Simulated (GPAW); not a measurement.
Consider Al4C3 (R-3m).

```
Al C
1.0
     1.66450    0.96100    8.32667
    -1.66450    0.96100    8.32667
     0.00000   -1.92200    8.32667
Al C
4 3
Direct
  0.70700 0.70700 0.70700
  0.29300 0.29300 0.29300
  0.87200 0.87200 0.87200
  0.12800 0.12800 0.12800
  0.00000 0.00000 0.00000
  0.78300 0.78300 0.78300
  0.21700 0.21700 0.21700
```

Absorber: atom 3, with 3 C at 1.94 Å and 1 C at 2.22 Å (distorted tetrahedral, site symmetry 3m). Method: GPAW, LDA, full core hole (charged cell), 28-atom cell with 6.7 Å between holes, 3×3×3 k points, dipole transitions, Gaussian full width 0.9 eV up to 4 eV, rising linearly to 3.5 eV at 25 eV.

The database entry behind the starting cell is an old determination (1934), so it need not match the best structure at ambient conditions.

Q: Predict the near-edge structure at the Al K edge.

Main maxima up to 24 eV above the zero (height): 1.7 eV (1.17), 6.2 eV (1.52), 9.2 eV (1.05) and 16.9 eV (1.36). A K edge sees empty p states on the absorber. The total-energy difference plus the lowest empty eigenvalue puts the zero at 1564.03 eV. One term is added: -13.88 eV, since the hole is spin-paired here and a spin-polarised one costs that much less in the free atom (computed apart). The photon energy is then 1550.15 eV. The tabulated edge of the element is 1559 eV. The functional and the charged cell's background leave an error in such absolute values: in the free atom LDA prices this hole 7.2 eV below PBE (computed apart), and PBE is itself good to a few eV.

The Al K spectrum (energy from the lowest empty level; intensity scaled to a mean of 1 over the first 20 eV; polarised curves are means over the symmetry-equivalent atoms):

```tsv
E (eV)	isotropic	ε ⊥ c	ε ∥ c
-2.0	0.00	0.00	0.00
-1.4	0.00	0.00	0.00
-0.8	0.00	0.00	0.00
-0.2	0.01	0.00	0.04
0.4	0.17	0.06	0.38
1.0	0.63	0.26	1.38
1.6	1.15	0.44	2.55
2.2	0.91	0.43	1.87
2.8	0.78	0.46	1.43
3.4	0.95	0.70	1.47
4.0	1.18	0.97	1.61
4.6	1.28	1.18	1.48
5.2	1.40	1.57	1.04
5.8	1.49	1.73	1.00
6.4	1.50	1.74	1.04
7.0	1.26	1.40	1.00
7.6	1.01	1.05	0.94
8.2	0.97	0.99	0.94
8.8	1.03	1.03	1.02
9.4	1.04	1.03	1.05
10.0	0.98	0.96	1.02
10.6	0.91	0.84	1.05
11.2	0.88	0.78	1.08
11.8	0.85	0.76	1.01
12.4	0.81	0.75	0.92
13.0	0.75	0.71	0.82
13.6	0.67	0.65	0.71
14.2	0.64	0.65	0.63
14.8	0.74	0.79	0.66
15.4	0.96	1.07	0.74
16.0	1.20	1.40	0.80
16.6	1.34	1.61	0.81
17.2	1.35	1.63	0.77
17.8	1.25	1.52	0.72
18.4	1.13	1.36	0.67
19.0	1.00	1.19	0.62
19.6	0.88	1.03	0.58
20.2	0.77	0.88	0.54
20.8	0.67	0.75	0.51
21.4	0.59	0.64	0.49
22.0	0.54	0.57	0.46
22.6	0.51	0.53	0.45
23.2	0.50	0.52	0.45
23.8	0.51	0.53	0.47
24.4	0.53	0.54	0.50
25.0	0.55	0.56	0.53
25.6	0.56	0.57	0.54
26.2	0.57	0.58	0.54
26.8	0.56	0.58	0.52
27.4	0.56	0.59	0.49
```

The crystal has 2 inequivalent Al sites and not all are shown here, while a measurement adds them all. The mesh is coarse (0.37 Å⁻¹ between points), so small maxima may be mesh ripples. Lifetime broadening is put in by hand, and intensities beyond about 20 eV depend on it and on the partial waves; weight that the partial waves miss at high energy is lost. The structure is a published determination, not relaxed.

Run times and hardware (GPAW, LDA, Al4C3, cutoff 430 eV), all on 4 MPI ranks of Arm Neoverse V2, shared host:

| run | atoms | k-mesh | spectrum's k-mesh | empty bands | core hole | wall time |
| --- | --- | --- | --- | --- | --- | --- |
| SCF | 7 | 9×9×9 | – | – | – | 2.3 min |
| core-level spectrum | 28 | 3×3×3 | 3×3×3 | 192 | FCH | 4.2 min |

[Banner, clock and machine lines of the logs are left out without a mark of their own.]

[Logs are printed without paths, hosts, clocks, repeated set-up lines and the standing remarks that a program may print on its own settings, such as how far it seeks lower states.]

[Hosts, paths, dates, database ids (printed as entryN), source tags and the programs' standing remarks are cut or masked in the printed files.]

[Lists of maxima count a maximum above −3 eV only where it reaches 4 % of the highest in the window and stands out from its surroundings by 2 % of it (1.5 % where it reaches 55 %); shoulders and weaker maxima are passed over, and of the rest the first, up to two pre-edge ones and the few strongest are named.]
